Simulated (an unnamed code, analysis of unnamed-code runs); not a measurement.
# V_B in BP (F-43m), charge −1, part 2 of 2

How does the lattice of BP (F-43m) respond to V_B at charge −1, and which states lie at the filling edge? The model is a cell of 54 host atoms with 1 B taken out.

unnamed code; plane-wave PAW DFT, PBE; relaxation and single points of a defect supercell at fixed charge in a uniform background.

So far: The starting structure; Relaxing the atoms, PBE.

### Step 2. Relaxing the atoms, PBE (continued)

Level of this step: plane-wave PAW DFT, PBE; relaxation of all atoms of a defect supercell at fixed charge in a uniform background; PAW set soft_1 (unnamed code).

Step by step:

```
step  energy less that of the first step (eV)  largest force component (eV/Å)
   1                                   0.0000                          1.5106
   2                                  -1.3287                          0.9537
   3                                  -1.7593                          0.1438
   4                                  -1.7756                          0.1233
   5                                  -1.7818                          0.0884
   6                                  -1.7861                          0.0618
   7                                  -1.7906                          0.0915
   8                                  -1.7294                          0.5096
   9                                  -1.7985                          0.0981
  10                                  -1.8061                          0.1420
  11                                  -1.8130                          0.0543
  12                                  -1.8143                          0.0180
  13                                  -1.8145                          0.0095
```

Relaxation step 8 was tried and not accepted.

The atoms that moved most (Å, from the sites as typed, ahead of the random displacement, the mean shift of all atoms taken out):

```
atom      dx      dy      dz  length
 P24   0.287   0.287  -0.287   0.497
 P28   0.082  -0.078   0.078   0.137
 P22  -0.078  -0.078  -0.081   0.137
 P40  -0.077   0.080   0.077   0.135
 B25   0.027  -0.030  -0.027   0.048
 B43   0.027   0.027   0.029   0.048
 B37  -0.029   0.027  -0.027   0.048
 P32  -0.023  -0.006   0.006   0.025
```

The largest force component ends at 0.0095 eV/Å, within the tolerance of 0.01 eV/Å. The energy fell by 1.81 eV, counted from the randomly displaced start.

The atoms nearest to the centre after the run:

```
atom  distance (Å)
 P22         2.100
 P40         2.105
 P28         2.109
 P24         2.469
 B45         3.200
  B9         3.204
 B50         3.206
 B41         3.222
 B29         3.225
  B5         3.227
 B35         3.230
 B11         3.233
 B52         3.234
 B37         3.254
 B25         3.256
 B43         3.260
```

### Step 3. Single point on the relaxed structure

Defect states can disperse in a cell of this size, so the energy is taken again at a 2×2×2 shifted mesh, on the relaxed structure. This run also reports how far each state near the gap is spread, and the spin density at the nuclei.

The sampling is now a 2×2×2 shifted mesh.

Contents of qm1_M2.point/input.yaml:

```yaml
crystal:
  checkpoint: "../qm1_M2.relax_smeared.run"
  host: checkpoint
total_charge: -1
basis:
  ecutwfc: 420
  xc_grid: 2
hamiltonian:
  xc: pbe
  pseudopotentials: { kind: paw, paw: { folder: soft_1 } }
kpoints:
  mp_grid: { grid: [2, 2, 2], shift: [0.5, 0.5, 0.5] }
magnetization:
  spin_polarized: true
  initial_magnetization: 2
  spin_locking: { lock_magnetization: hard }
scf:
  occupations: { method: fermi_dirac, width: 0.01 }
  max_iter: 100
output:
  forces: true
  eigenvalues: true
  charged_corrections:
    epsilon: 9.31
    static_epsilon: 9.42
    defect_position: [0.666667, 0.333333, 0.666667]
  eigenstates: { localisation: true }
  populations: true
  efg: {}
  band_densities: [{ bands: [v1, v1] }, { bands: [c1, c1] }]
  write_density: true
  write_potential: true
  volumetric_format: npy
checkpoint:
  read: "../qm1_M2.relax_smeared.run"
  write: "../qm1_M2.point.run"
  compress: false
  write_wavefunctions: false
  write_every: 100000
```

The run is started by

```bash
$ dft run input.yaml --threads 4 --pin off --max-ram 7536MiB --backend cpu --events-out ev --progress --plain --runs-dir out
```

Numbers of over 12 decimals in the logs are rounded to 6 here.

The log of the run:

```text
[...]
crystal.checkpoint: the structure is that of <dir>, a `relax` run, at its step 13: its result, under pbe at a charge of -1 e; 53 atoms read, 0 with a starting moment; crystal.structure_sha256 for this input is
[...]
Crystal: 53 atoms, lattice volume = 635.029 Å³
Basis set: ecut = 420 eV, 12339 PW (Γ), exchange–correlation on 144×144×144 points (8 copies of the dense FFT grid, shifted against one another)
Bands: 161, of which v1, the nominal top of the filled ones, is band 107 counted from 1 (106 counted from 0)
Symmetry: 1 space group operations
[...]
k-points: 4 of 8 (time reversal used)
[...]
Stability of the state it starts from, as read at its close in the collinear treatment: not read negative (Ritz values of 1 − χ₀K, real part plus size of imaginary part, from 1.0 to 1.9, by its mixing steps under no symmetry); [...]
Starting moments: Σ|m| = 2 μB on 53 of 53 sites; this step starts from the density that it was given
[...]
iter 1 solved again at ethr=4.51e-4 eV; its pass at ethr=3.10e-3 eV (dr2=9.65e-1 eV) is discarded
[...]
SCF iter   9: F=-24465.923775 eV  HF=-24465.923775 eV  |F-HF|=2.58e-10  |Δ(HF+E_count)|=   1.27e-8  Δρ=2.33e-7 (↑2.33e-7 ↓2.26e-7)  dr2=2.30e-9  dr2_m=2.08e-11  M=2.000 μB ∫|m|=2.025 μB  ethr=1.56e-11  ⟨swp⟩=9.0  Hψ=6370  notcnv=0
SCF 1 converged in 9 iterations: F = -24465.923775 eV  dr2 = 2.30e-9
[...]
SCF converged after 9 iterations
[...]
Magnetization: 2.0000 μB (108.0000 up, 106.0000 down)
Absolute magnetization: 2.0257 μB (∫|ρ↑−ρ↓|, with the PAW one-centre terms)
[...]
Per-site moments (μB) at R_I (Å): [(0.000708783, 0.810812), (0.019789, 0.798047), (-9.08490979329637e-5, 0.809290), [... 50 left out ...]
Free energy (F): -24465.923775 eV
[...]
Internal energy: -24465.923774 eV  (E = F + TS)
E sigma→0 (E₀):  -24465.923775 eV
Entropy (-TS):   -0.000000 eV (-0.000 meV/atom)
Fermi energy:    9.902992 (↑ 10.217098, ↓ 9.826152) eV
[...]
--- Forces (eV/Å), atoms counted from 1 ---
  atom   1  B     -0.00018766     0.08783802     0.01335894
  atom   2  P      0.40983414    -0.08511791    -0.41005816
  [... 2 atoms left out ...]
  atom   5  B     -0.08323558    -0.09072532     0.28617180
  [... 3 atoms left out ...]
  atom   9  B     -0.10590867     0.32608965     0.12497155
  [... 12 atoms left out ...]
  atom  22  P      0.69977052     0.69349948     0.64869382
  [... 1 atom left out ...]
  atom  24  P     -1.20837001    -1.20418608     1.15265083
  [... 3 atoms left out ...]
  atom  28  P     -0.71187767     0.73722838    -0.74876085
  atom  29  B     -0.29255044    -0.07333738     0.10355640
  [... 10 atoms left out ...]
  atom  40  P      0.73561723    -0.69981615    -0.74706873
  atom  41  B     -0.08552089    -0.29744254     0.09449073
  [... 3 atoms left out ...]
  atom  45  B     -0.12484450    -0.12331201    -0.35431894
  [... 4 atoms left out ...]
  atom  50  B      0.31385023    -0.09675971     0.11734737
  [... 3 atoms left out ...]
  max |Σ_I F_I| component: 3.64e-6 eV/Å
--- PAW observables at the nuclei: V_zz in 10²¹ V/m², potentials from the cell's mean, atoms counted from 1 ---
  [... 8 lines on atoms farther from the defect left out ...]
  atom   5  B  V_zz =    -0.172381   η = 0.3977   by run symmetry: allowed
            electrostatic potential = -325.867966 V   contact ρ = 486.501767 e/Å³   contact ρ_s (e/Å³): all electrons +0.014342, valence +0.025826
  [... 6 lines on atoms farther from the defect left out ...]
  atom   9  B  V_zz =    -0.175494   η = 0.4602   by run symmetry: allowed
[...]
atom  22  P  V_zz =    -2.701042   η = 0.0810   by run symmetry: allowed
[...]
atom  24  P  V_zz =    -1.509108   η = 0.0530   by run symmetry: allowed
[...]
atom  28  P  V_zz =    -2.898235   η = 0.0980   by run symmetry: allowed
[...]
atom  29  B  V_zz =    -0.186959   η = 0.0515   by run symmetry: allowed
[...]
atom  40  P  V_zz =    -2.914149   η = 0.1021   by run symmetry: allowed
[...]
atom  41  B  V_zz =    -0.189039   η = 0.0369   by run symmetry: allowed
[...]
atom  45  B  V_zz =    -0.191675   η = 0.1588   by run symmetry: allowed
[...]
atom  50  B  V_zz =    -0.173245   η = 0.5022   by run symmetry: allowed
[...]
--- Charged-cell corrections in eV (Makov–Payne, q = -1.000 e, ε = 9.310 of the electrons, 9.420 with the ions) ---
[...]
E_corr1          = +0.259865  (monopole, q²α_M/2εL)
  F Makov-Payne    = n/a  (the rows are of the electrons' constant alone; dft place-levels tells what screens the charge)
[...]
--- Band table (eV; the first three rows and the last of 8) ---
[...]
[... further k-points left out ...]
--- Löwdin populations: 53 sites ---
  site symbol       q [e]    m [muB]
     0      B      3.6433     0.0023
     1      P      4.2874     0.0288
  [... 2 atoms left out ...]
     4      B      3.6442     0.0203
  [... 3 atoms left out ...]
     8      B      3.6553     0.0307
  [... 12 atoms left out ...]
    21      P      4.5957     0.3442
  [... 1 atom left out ...]
    23      P      4.5356     0.3309
  [... 3 atoms left out ...]
    27      P      4.5989     0.3403
    28      B      3.6432     0.0190
  [... 10 atoms left out ...]
    39      P      4.5996     0.3397
    40      B      3.6433     0.0191
  [... 3 atoms left out ...]
    44      B      3.6551     0.0277
  [... 4 atoms left out ...]
    49      B      3.6555     0.0305
  [... 3 atoms left out ...]
  spilling = 0.008360 (of n_electrons = 214.000000)
--- Band densities, each state counted as filled ---
  window                                       electrons  max residual (eV)  cut levels
  bands: [v1, v1]                    1.000000 + 1.000000             3.5e-4           0
  bands: [c1, c1]                    1.000000 + 1.000000             2.3e-4           0
```

It took 2 min on 4 threads of Arm Neoverse N1, shared host; peak memory 2.4 GiB.

Under PBE at a 2×2×2 shifted mesh the largest force component on this structure is 1.21 eV/Å, so it isn't at rest in these settings.

States next to the filling edge at the first k-point, on the run's own zero (eigenstates.tsv). The participation number counts the atoms that a state is spread over, of 53; bands count from 0.

```
spin  band  energy (eV)  occupation  participation  largest share on  share
down   100        7.706        1.00           46.3               P22   0.03
down   101        7.723        1.00           43.8               B21   0.04
down   102        7.750        1.00           47.5               P22   0.03
down   103        8.397        1.00           45.1               P24   0.03
down   104        8.407        1.00           45.2                B3   0.03
down   105        9.697        1.00            7.5               P22   0.33
down   106        9.989        0.00           16.6               P24   0.19
down   107       10.213        0.00           10.9               P40   0.20
down   108       10.693        0.00           49.2               P49   0.03
down   109       10.712        0.00           45.9               P28   0.05
down   110       10.729        0.00           47.5               P24   0.04
  up   102        7.709        1.00           46.0               P22   0.04
  up   103        8.350        1.00           43.5               P24   0.04
  up   104        8.352        1.00           43.6               P28   0.03
  up   105        9.308        1.00            7.3               P22   0.34
  up   106        9.661        1.00           13.4               P24   0.23
  up   107        9.850        1.00            9.0               P40   0.22
  up   108       10.654        0.00           50.1               P18   0.03
  up   109       10.655        0.00           49.8                P8   0.03
  up   110       10.685        0.00           48.5               P18   0.04
  up   111       10.894        0.00           43.8               P47   0.03
  up   112       10.927        0.00           43.3               B17   0.04
```

Under PBE at the first k-point of a 2×2×2 shifted mesh, the highest filled state is spin up, spread over 9 of 53 atoms, and the lowest empty one, 0.14 eV above it, is spin down, spread over 17 of 53 atoms.

Löwdin populations of the atoms near the centre, and their excess over far atoms of the same element, which can also hold differences between inequivalent host sites (the log counts sites from 0):

```
atom  distance from the centre (Å)  electrons  excess
 P22                          2.10      4.596   0.289
 P40                          2.11      4.600   0.293
 P28                          2.11      4.599   0.292
 P24                          2.47      4.536   0.229
 B45                          3.20      3.655   0.012
  B9                          3.20      3.655   0.012
 B50                          3.21      3.655   0.012
 B41                          3.22      3.643   0.000
```

The largest moments in the atoms' spheres: P28 0.11, P40 0.11, P22 0.11, P24 0.10, P16 0.02, P34 0.02 μB.

Isotropic hyperfine couplings from the contact spin densities (Fermi contact term with core polarisation, no dipolar part), the largest:

| atom | isotope | distance from the centre (Å) | contact spin density (e/Å³) | A (MHz) |
| --- | --- | --- | --- | --- |
| P40 | 31P | 2.11 | 1.01 | 135.7 |
| P28 | 31P | 2.11 | 1.01 | 135.2 |
| P22 | 31P | 2.10 | 0.984 | 132.1 |
| P24 | 31P | 2.47 | 0.429 | 57.6 |
| P16 | 31P | 4.96 | 0.207 | 27.8 |
| P34 | 31P | 4.95 | 0.200 | 26.8 |
| P4 | 31P | 4.95 | 0.200 | 26.8 |
| P20 | 31P | 4.95 | 0.166 | 22.3 |
| P2 | 31P | 4.94 | 0.111 | 14.9 |
| P32 | 31P | 4.94 | 0.111 | 14.9 |

Spin density in the ac plane at fractional y = 0.333, through the centre, with atoms of B within 0.45 Å of it.

Ten even steps from '0' (-0.003 e/Å³) to '9' (0.085 e/Å³), each cell a mean:
```
000000000000000000000000000
000000000000123310000000000
000000010000124532000000000
000000000000012332100000000
000000000000001121100000000
000000000000000000000000000
000000000000011000001110000
011101111000023210001331000
012211122110026641002575100
001221121100015984102599300
100111111001101686211378400
110000000000110134210134300
110000000000011001100001100
000000000000000000000000000
000000000000000000000000011
011000000000000111110000011
133210000000000123200000000
023321000000000123210000000
001111000000000111110000000
000001111000001111000000000
000001221000000122100000000
000000132000000022100000000
000000122100110002200000000
000000001000000000000000000
```
Columns run along a (9.6 Å), rows up along c (9.6 Å). Atoms in or near the plane, at fractional coordinates: B at (0.00, 0.00), B at (0.00, 0.33), B at (0.00, 0.67), B at (0.33, 0.00), B at (0.33, 0.33), B at (0.33, 0.67), B at (0.67, 0.00), B at (0.67, 0.33).

Electrostatic potential energy in the ac plane at fractional y = 0.333, through the centre, with atoms of B within 0.45 Å of it. With pseudopotentials it is smooth inside the atoms' cores, unlike the true potential.

Ten even steps from '_' (-32 eV) to '@' (14 eV), each cell a mean:
```
____++####**##**::__..**##**++**##--____++####**##**::
++==**##++--==**##++++##%%##++++####**++**##++----**##
%%%%%%%%**::..==##%%%%%%@@%%####%%%%@@%%%%%%**--..--##
%%@@@@@@%%**--==**%%@@@@@@@@@@%%%%@@@@@@@@@@%%**====**
%%@@@@@@@@%%######%%@@@@@@@@@@@@@@@@@@@@@@@@@@%%######
%%@@@@@@@@@@%%##**%%@@@@@@@@@@@@@@@@@@@@@@@@@@@@%%##**
--##%%@@@@@@##--..--##@@@@@@@@@@@@@@@@@@@@@@@@@@%%==..
__::##%%%%%%%%--____::##%%@@@@@@@@@@@@@@@@@@@@@@%%==__
____++####**##**::____**%%####%%@@@@@@@@@@@@%%####**::
++==**##++----**##++==**##**==++%%@@@@@@@@@@##++==**##
%%%%%%%%**::..--##%%%%%%%%**----**%%@@@@@@@@%%++::--**
%%@@@@@@%%**--==**%%@@@@@@##++==++%%@@@@@@@@@@##++==**
%%@@@@@@@@%%##**##%%@@@@@@@@%%####%%@@@@@@@@@@%%######
%%@@@@@@@@@@%%####%%@@@@@@@@@@%%##**%%@@@@@@@@@@%%##**
--##%%@@@@@@##==::--##%%@@@@@@%%==..--**%%@@@@@@##==..
__::##%%%%%%%%==____::##%%%%%%%%==____::##%%%%%%##==__
__..++####**##**::____++####**####::__..++####**##**::
++==####++----****====**##++----**##++==**##++----**##
%%%%%%%%**::..--##%%%%%%%%**::..--##%%%%%%%%**::..--##
%%@@@@@@%%**--==**%%@@@@@@%%**--==**%%@@@@@@%%**====**
%%@@@@@@@@%%##**##%%@@@@@@@@%%##**##%%@@@@@@@@%%######
%%@@@@@@@@@@%%****%%%%@@@@@@@@%%##**##%%@@@@@@@@%%####
--##%%@@@@@@##--..--##%%%%%%%%%%==..::**%%@@@@@@##==..
__::##%%%%%%##--____::##########==____..##%%%%%%%%==__
```
Columns run along a (9.6 Å; values clipped at the 3rd and 97th percentile), rows up along c (9.6 Å). Atoms in or near the plane, at fractional coordinates: B at (0.00, 0.00), B at (0.00, 0.33), B at (0.00, 0.67), B at (0.33, 0.00), B at (0.33, 0.33), B at (0.33, 0.67), B at (0.67, 0.00), B at (0.67, 0.33).

Valence density in the ac plane at fractional y = 0.333, through the centre, with atoms of B within 0.45 Å of it. It is the smooth field of the valence electrons, not physical close to the nuclei.

Values in e/Å³, 13 rows by 16 columns, each cell a mean:
```
0.62 0.68 0.60 0.57 0.70 0.64 0.64 0.58 0.54 0.60 0.63 0.63 0.66 0.58 0.60 0.72
0.33 0.29 0.46 0.58 0.60 0.39 0.23 0.25 0.33 0.35 0.27 0.22 0.31 0.51 0.60 0.56
0.27 0.10 0.14 0.41 0.65 0.38 0.11 0.06 0.08 0.10 0.09 0.06 0.07 0.19 0.52 0.62
0.54 0.24 0.14 0.29 0.64 0.60 0.31 0.12 0.07 0.05 0.04 0.05 0.07 0.13 0.37 0.68
0.61 0.67 0.50 0.50 0.69 0.61 0.69 0.50 0.36 0.20 0.08 0.07 0.17 0.34 0.51 0.70
0.47 0.44 0.58 0.61 0.64 0.50 0.44 0.54 0.59 0.51 0.23 0.08 0.15 0.45 0.61 0.61
0.28 0.13 0.21 0.49 0.64 0.35 0.14 0.18 0.41 0.63 0.41 0.12 0.07 0.23 0.56 0.58
0.47 0.16 0.11 0.28 0.65 0.56 0.21 0.10 0.21 0.57 0.66 0.30 0.11 0.13 0.40 0.71
0.59 0.53 0.33 0.38 0.63 0.57 0.59 0.37 0.34 0.56 0.62 0.61 0.45 0.34 0.47 0.66
0.56 0.59 0.64 0.60 0.68 0.61 0.58 0.63 0.61 0.65 0.64 0.56 0.61 0.64 0.62 0.67
0.26 0.18 0.33 0.59 0.62 0.36 0.19 0.26 0.49 0.65 0.48 0.22 0.20 0.40 0.60 0.55
0.33 0.10 0.11 0.37 0.71 0.47 0.18 0.13 0.25 0.60 0.64 0.26 0.09 0.15 0.45 0.66
0.56 0.37 0.22 0.33 0.65 0.60 0.53 0.36 0.36 0.58 0.65 0.56 0.31 0.22 0.40 0.66
```
Columns run along a (9.6 Å), rows up along c (9.6 Å). Atoms in or near the plane, at fractional coordinates: B at (0.00, 0.00), B at (0.00, 0.33), B at (0.00, 0.67), B at (0.33, 0.00), B at (0.33, 0.33), B at (0.33, 0.67), B at (0.67, 0.00), B at (0.67, 0.33).

From the caveats of place-levels on the PBE run of this state at a 2×2×2 shifted mesh, each cut to its opening words:

- charge −1 (2 μB): it parts from the run at its places by a charge that spreads by about 1.9 Å along one vector (1.4 Å or more is wide), by its potential at epsilon 9.31, taken [...]
- charge −1 (2 μB): its alignment with the host at atomic sites is doubtful: the mean over the far sites moves by +0.1123 eV from their farther parts to their nearer, more than [...]
- charge −1 (2 μB): the host's ions (past the first shell or, of a walk that freed a part, those that it held) aren't shown at rest: they stand up to 0.054 Å off their sites, 4.18 [...]

### Step 4. What came out

```json
{
 "charge": "−1",
 "total moment": "2.00 μB, locked in the input",
 "energy over the lowest state of this charge, uncorrected": "0.24 eV",
 "energy gained in the first finished relaxation of this state as set up": "1.81 eV, from the randomly displaced start",
 "largest displacement from the ideal sites": "0.50 Å",
 "atoms nearest to the centre": "P 2.10, P 2.11, P 2.11, P 2.47, B 3.20, B 3.20, B 3.21, B 3.22, B 3.22, B 3.23, B 3.23, B 3.23, B 3.23, B 3.25 Å",
 "correction by place-levels, image charge and alignment (PBE)": "0.45 eV",
 "highest filled state at the first k-point": "spin up, spread over 9 of 53 atoms",
 "lowest empty state at the first k-point": "0.14 eV above it, spin down, spread over 17 of 53 atoms"
}
```

At charge −1 the cell relaxes by 1.81 eV from its start (a figure that depends in part on that start) in its first finished relaxation; after the last one (PBE) atoms stand up to 0.50 Å from the ideal sites; at the first k-point the highest filled state is spread over 9 of 53 atoms and the lowest empty one lies 0.14 eV above it. place-levels (PBE) holds charge −1 at 0 μB (lowest) and 2 μB (0.24 eV over the lowest), and puts (0/−1) at 1.23 eV above the valence top, with a gap of 1.25 eV. Another run of this charge, with another spin or start, lies 0.24 eV lower under PBE at a 2×2×2 shifted mesh, so this is not the ground state. The energy fell by 1.814 eV from the randomly displaced start; against the sites as typed, P24 ends farthest off, by 0.50 Å, once the mean shift is taken out. Limits: PBE makes the gap too small and tends to spread out bound carriers; force components of up to 1.21 eV/Å remain in a run at the final settings.

[Logs are printed without paths, hosts, clocks, repeated set-up lines and the standing remarks that a program may print on its own settings, such as how far it seeks lower states.]

[Hosts, paths, dates, database ids (printed as entryN), source tags and the programs' standing remarks are cut or masked in the printed files.]

[A defect's name tells the site on which it was built; relaxed atoms can leave that site.]

[For some hosts the program warned that the k-mesh of the response run may be too coarse for force constants and the static dielectric constant; such warnings are not shown here.]
